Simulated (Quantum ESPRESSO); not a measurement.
## BN (F-43m): phonons by level of theory

How much do the vibrations of BN (F-43m) move from one level of theory to another?

Main program and level: Quantum ESPRESSO 7.5; DFT LDA, scalar-relativistic, plane waves, PseudoDojo norm-conserving pseudopotentials.

**Measured values to reproduce.**

For BN, zinc blende (crystal, direct measurement from earlier study, 300 K), “Equation of state of cubic boron nitride at high pressures and temperatures” (2007, arxiv:cond-mat/0702656) quotes earlier work: Raman mode (TO mode at zone centre) 1053.93 ± 0.1 cm⁻¹.

## Step 1: The starting structure

It takes space group F-43m (No. 216, cubic). Conventional cell: a = 3.626 Å, b = 3.626 Å, c = 3.626 Å, α = 90.00°, β = 90.00°, γ = 90.00°. Nearest to B lie 4 N at 1.57 Å. Nearest to N lie 4 B at 1.57 Å. Farther neighbours and most contacts between anions are not listed.

## Step 2: A probe with smearing

A cheap run with smearing and empty bands tells whether the crystal has a gap, which decides between fixed occupations and smearing later on.

Contents of probe.in:

```
&control
   calculation = 'scf'
   prefix = 'x'
   outdir = './tmp'
   pseudo_dir = './pseudo'
   tprnfor = .true.
   tstress = .true.
   verbosity = 'high'
/
&system
   ibrav = 0
   nat = 2
   ntyp = 2
   ecutwfc = 84.0
   occupations = 'smearing'
   smearing = 'gaussian'
   degauss = 0.01
/
&electrons
   conv_thr = 1.0d-07
   mixing_beta = 0.7
   electron_maxstep = 100
/
ATOMIC_SPECIES
 B      10.8100  B.upf
 N      14.0070  N.upf
CELL_PARAMETERS angstrom
     0.000000000    1.813001000    1.813001000
     1.813001000    0.000000000    1.813001000
     1.813001000    1.813001000    0.000000000
ATOMIC_POSITIONS crystal
 B      0.000000000   0.000000000   0.000000000
 N      0.750000000   0.750000000   0.750000000
K_POINTS automatic
 8 8 8 0 0 0
```

Launch:

```console
> OMP_NUM_THREADS=1 mpirun -n 4 pw.x -nk 4 -in probe.in > probe.out
```

Log:

```text
[banners, grids, parts of the stress and lines that vanish by symmetry left out]
Program PWSCF v.7.5
     Message from routine setup:
     using ibrav=0 with symmetry is DISCOURAGED, use correct ibrav instead
[...]
kinetic-energy cutoff     =      84.0000  Ry
     charge density cutoff     =     336.0000  Ry
     scf convergence threshold =      1.0E-07
[...]
Exchange-correlation= SLA  PW   NOGX NOGC
                           (   1   4   0   0   0   0   0)
[...]
24 Sym. Ops. (no inversion) found
[...]
(     0          1          0      )
                  (     0          0          1      )
[...]
( -0.0000000  1.0000000  0.0000000 )
                  ( -0.0000000  0.0000000  1.0000000 )
[...]
(     1          0         -1      )
                  (     0          0         -1      )
[...]
(  0.0000000  1.0000000 -0.0000000 )
[...]
(     1         -1          0      )
                  (     0         -1          0      )
[...]
(  0.0000000 -0.0000000  1.0000000 )
                  (  0.0000000 -1.0000000  0.0000000 )
[...]
number of k points=    29  Gaussian smearing, width (Ry)=  0.0100
[...]
End of self-consistent calculation
[...]
the Fermi energy is    14.5874 ev
!    total energy              =     -26.85054111 Ry
[...]
convergence has been achieved in   6 iterations
[...]
atom    1 type  1   force =     0.00000000    0.00000000    0.00000000
     atom    2 type  2   force =     0.00000000    0.00000000   -0.00000000
[...]
Total force =     0.000000     Total SCF correction =     0.000000
[...]
total   stress  (Ry/bohr**3)                   (kbar)     P=     -139.20
[...]
XML data file, charge density, pseudopotentials, collected wavefunctions

   JOB DONE.
```

It took 2.2 s on 4 MPI ranks of Intel Xeon Platinum 8488C (Sapphire Rapids), shared host; 7.3 s of CPU time.

Read from the output:

| Item | Value |
| --- | --- |
| volume per atom | 5.959 Å³ |
| pressure | -13.92 GPa |
| gap on the k-mesh | 4.406 eV |

A gap of 4.4 eV opens on this mesh, so the crystal is taken as an insulator; the start stands at -14 GPa.

## Step 3: Relaxation

The relaxation runs at a cutoff a fifth above that of the response, since stress converges more slowly with the basis than frequencies do. Forces and stress are brought to rest with tight thresholds.

Contents of relax.in:

```
&control
   calculation = 'vc-relax'
   prefix = 'x'
   outdir = './tmp'
   pseudo_dir = './pseudo'
   tprnfor = .true.
   tstress = .true.
   forc_conv_thr = 2.0d-05
   etot_conv_thr = 1.0d-07
   nstep = 40
/
&system
   ibrav = 0
   nat = 2
   ntyp = 2
   ecutwfc = 101
   occupations = 'fixed'
   nbnd = 6
/
&electrons
   conv_thr = 1.0d-11
   mixing_beta = 0.7
   electron_maxstep = 100
/
&ions
/
&cell
   press_conv_thr = 0.2
/
ATOMIC_SPECIES
 B      10.8100  B.upf
 N      14.0070  N.upf
CELL_PARAMETERS angstrom
     0.000000000    1.813001000    1.813001000
     1.813001000    0.000000000    1.813001000
     1.813001000    1.813001000    0.000000000
ATOMIC_POSITIONS crystal
 B      0.000000000   0.000000000   0.000000000
 N      0.750000000   0.750000000   0.750000000
K_POINTS automatic
 10 10 10 0 0 0
```

Launch:

```console
> OMP_NUM_THREADS=1 mpirun -n 4 pw.x -nk 4 -in relax.in > relax.out
```

Log:

```text
[banners, grids, parts of the stress and lines that vanish by symmetry left out]
[banner, memory and clock lines left out]
Program PWSCF v.7.5

[...]
kinetic-energy cutoff     =     101.0000  Ry
     charge density cutoff     =     404.0000  Ry
     scf convergence threshold =      1.0E-11
[...]
energy convergence thresh.=      1.0E-07
     force convergence thresh. =      2.0E-05
     press convergence thresh. =      2.0E-01
     Exchange-correlation= SLA  PW   NOGX NOGC
                           (   1   4   0   0   0   0   0)
[...]
24 Sym. Ops. (no inversion) found
[...]
number of k points=    47
[...]
End of self-consistent calculation
[...]
highest occupied, lowest unoccupied level (ev):    10.7637   15.1703
!    total energy              =     -26.85057789 Ry
[...]
convergence has been achieved in  13 iterations
[...]
atom    1 type  1   force =     0.00000000    0.00000000    0.00000000
     atom    2 type  2   force =    -0.00000000   -0.00000000   -0.00000000
     Total force =     0.000000     Total SCF correction =     0.000000
[...]
total   stress  (Ry/bohr**3)                   (kbar)     P=     -138.95
[...]
number of bfgs steps    =   0
[...]
CELL_PARAMETERS (angstrom)
[...]
ATOMIC_POSITIONS (crystal)
B                0.0000000000        0.0000000000        0.0000000000
N                0.7500000000        0.7500000000        0.7500000000
[...]
New effective cutoffs (rho, wfc):  423.35  105.94
[...]
c_bands:  1 eigenvalues not converged
[...]
End of self-consistent calculation
[...]
highest occupied, lowest unoccupied level (ev):    11.9342   16.4377
!    total energy              =     -26.85071622 Ry
[...]
convergence has been achieved in  10 iterations
[...]
atom    1 type  1   force =     0.00000000   -0.00000000   -0.00000000
     atom    2 type  2   force =     0.00000000   -0.00000000    0.00000000
     Total force =     0.000000     Total SCF correction =     0.000000
[...]
total   stress  (Ry/bohr**3)                   (kbar)     P=      147.48
[...]
number of bfgs steps    =   1
[...]
CELL_PARAMETERS (angstrom)
[...]
ATOMIC_POSITIONS (crystal)
B               -0.0000000000        0.0000000000        0.0000000000
N                0.7500000000        0.7500000000        0.7500000000
[...]
ATOMIC_POSITIONS (crystal)
[...]
New effective cutoffs (rho, wfc):  413.69  103.52
[...]
End of self-consistent calculation
[...]
highest occupied, lowest unoccupied level (ev):    11.3595   15.8166
!    total energy              =     -26.85200203 Ry
[...]
convergence has been achieved in   6 iterations
[...]
atom    1 type  1   force =     0.00000000    0.00000000    0.00000000
     atom    2 type  2   force =     0.00000000   -0.00000000    0.00000000
     Total force =     0.000000     Total SCF correction =     0.000000
[...]
total   stress  (Ry/bohr**3)                   (kbar)     P=       -0.30
[...]
number of bfgs steps    =   3
[...]
small trust_radius: resetting bfgs history
[...]
CELL_PARAMETERS (angstrom)
[...]
ATOMIC_POSITIONS (crystal)
[...]
New effective cutoffs (rho, wfc):  413.73  103.54
[...]
End of self-consistent calculation
[...]
highest occupied, lowest unoccupied level (ev):    11.3620   15.8193
!    total energy              =     -26.85200203 Ry
[...]
convergence has been achieved in   6 iterations
[...]
atom    1 type  1   force =     0.00000000   -0.00000000    0.00000000
     atom    2 type  2   force =    -0.00000000    0.00000000   -0.00000000
     Total force =     0.000000     Total SCF correction =     0.000000
[...]
total   stress  (Ry/bohr**3)                   (kbar)     P=        0.31
[...]
number of bfgs steps    =   4
[...]
resetting bfgs history
     Message from routine bfgs:
[...]
CELL_PARAMETERS (angstrom)
[...]
ATOMIC_POSITIONS (crystal)
[...]
New effective cutoffs (rho, wfc):  413.73  103.54
[...]
End of self-consistent calculation
[...]
highest occupied, lowest unoccupied level (ev):    11.3620   15.8193
!    total energy              =     -26.85200203 Ry
[...]
convergence has been achieved in   1 iterations
[...]
atom    1 type  1   force =     0.00000000    0.00000000    0.00000000
     atom    2 type  2   force =     0.00000000    0.00000000    0.00000000
     Total force =     0.000000     Total SCF correction =     0.000000
[...]
total   stress  (Ry/bohr**3)                   (kbar)     P=        0.32
[...]
Message from routine bfgs:
[...]
bfgs failed after   6 scf cycles and   4 bfgs steps, convergence not achieved
[...]
End of BFGS Geometry Optimization
     Final enthalpy           =     -26.8520020334 Ry
     File ./tmp/x.bfgs deleted, as requested
[...]
CELL_PARAMETERS (angstrom)
[...]
ATOMIC_POSITIONS (crystal)
B                0.0000000000       -0.0000000000       -0.0000000000
N                0.7500000000        0.7500000000        0.7500000000
[...]
XML data file, charge density, pseudopotentials, collected wavefunctions
```

Elapsed: 9.3 s, on 4 MPI ranks.

The run stopped without converging: the BFGS search stopped short of its thresholds.

Forces and stress had fallen to the noise beside the minimum, so the last cell was taken on.

Over 6 steps the volume went from 5.959 to 5.742 Å³ an atom and the energy fell by 9.69 meV an atom.

## Step 4: Ground state

Perturbation theory inherits every error of the wavefunctions, so the threshold is set near the limit of the arithmetic. With a gap, occupations are fixed, which also allows the response to an electric field.

Contents of scf.in:

```
&control
   calculation = 'scf'
   prefix = 'x'
   outdir = './tmp'
   pseudo_dir = './pseudo'
   tprnfor = .true.
   tstress = .true.
/
&system
   ibrav = 0
   nat = 2
   ntyp = 2
   ecutwfc = 84.0
   occupations = 'fixed'
   nbnd = 6
/
&electrons
   conv_thr = 1.0d-12
   mixing_beta = 0.7
   electron_maxstep = 100
/
ATOMIC_SPECIES
 B      10.8100  B.upf
 N      14.0070  N.upf
CELL_PARAMETERS angstrom
     0.000000000    1.790664547    1.790664547
     1.790664547    0.000000000    1.790664547
     1.790664547    1.790664547    0.000000000
ATOMIC_POSITIONS crystal
 B      0.000000000   0.000000000   0.000000000
 N      0.750000000   0.750000000   0.750000000
K_POINTS automatic
 10 10 10 0 0 0
```

Launch:

```console
> OMP_NUM_THREADS=1 mpirun -n 4 pw.x -nk 4 -in scf.in > scf.out
```

Log:

```text
[banners, grids, parts of the stress and lines that vanish by symmetry left out]
[banner, memory and clock lines left out]
Program PWSCF v.7.5

[...]
kinetic-energy cutoff     =      84.0000  Ry
     charge density cutoff     =     336.0000  Ry
     scf convergence threshold =      1.0E-12
[...]
Exchange-correlation= SLA  PW   NOGX NOGC
                           (   1   4   0   0   0   0   0)
[...]
24 Sym. Ops. (no inversion) found
[...]
number of k points=    47
[...]
c_bands:  1 eigenvalues not converged
[...]
End of self-consistent calculation
[...]
highest occupied, lowest unoccupied level (ev):    11.3621   15.8193
!    total energy              =     -26.85197859 Ry
[...]
convergence has been achieved in  15 iterations
[...]
atom    1 type  1   force =    -0.00000000   -0.00000000   -0.00000000
     atom    2 type  2   force =    -0.00000000    0.00000000    0.00000000
     Total force =     0.000000     Total SCF correction =     0.000000
[...]
total   stress  (Ry/bohr**3)                   (kbar)     P=        0.26
[...]
XML data file, charge density, pseudopotentials, collected wavefunctions
```

Wall time 3.7 s (4 MPI ranks); 13 s of CPU time.

This step gave:

| Property | Result |
| --- | --- |
| volume per atom | 5.742 Å³ |
| pressure | 0.02600 GPa |
| gap on the k-mesh | 4.457 eV |

The cell stands at 0.026 GPa, close enough for phonons.

[end of part 1 of 4]

[Host names and launcher messages were left out of these logs when they were recorded.]

[Logs are printed without paths, hosts, clocks, repeated set-up lines and the standing remarks that a program may print on its own settings, such as how far it seeks lower states.]

[Hosts, paths, dates, database ids (printed as entryN), source tags and the programs' standing remarks are cut or masked in the printed files.]
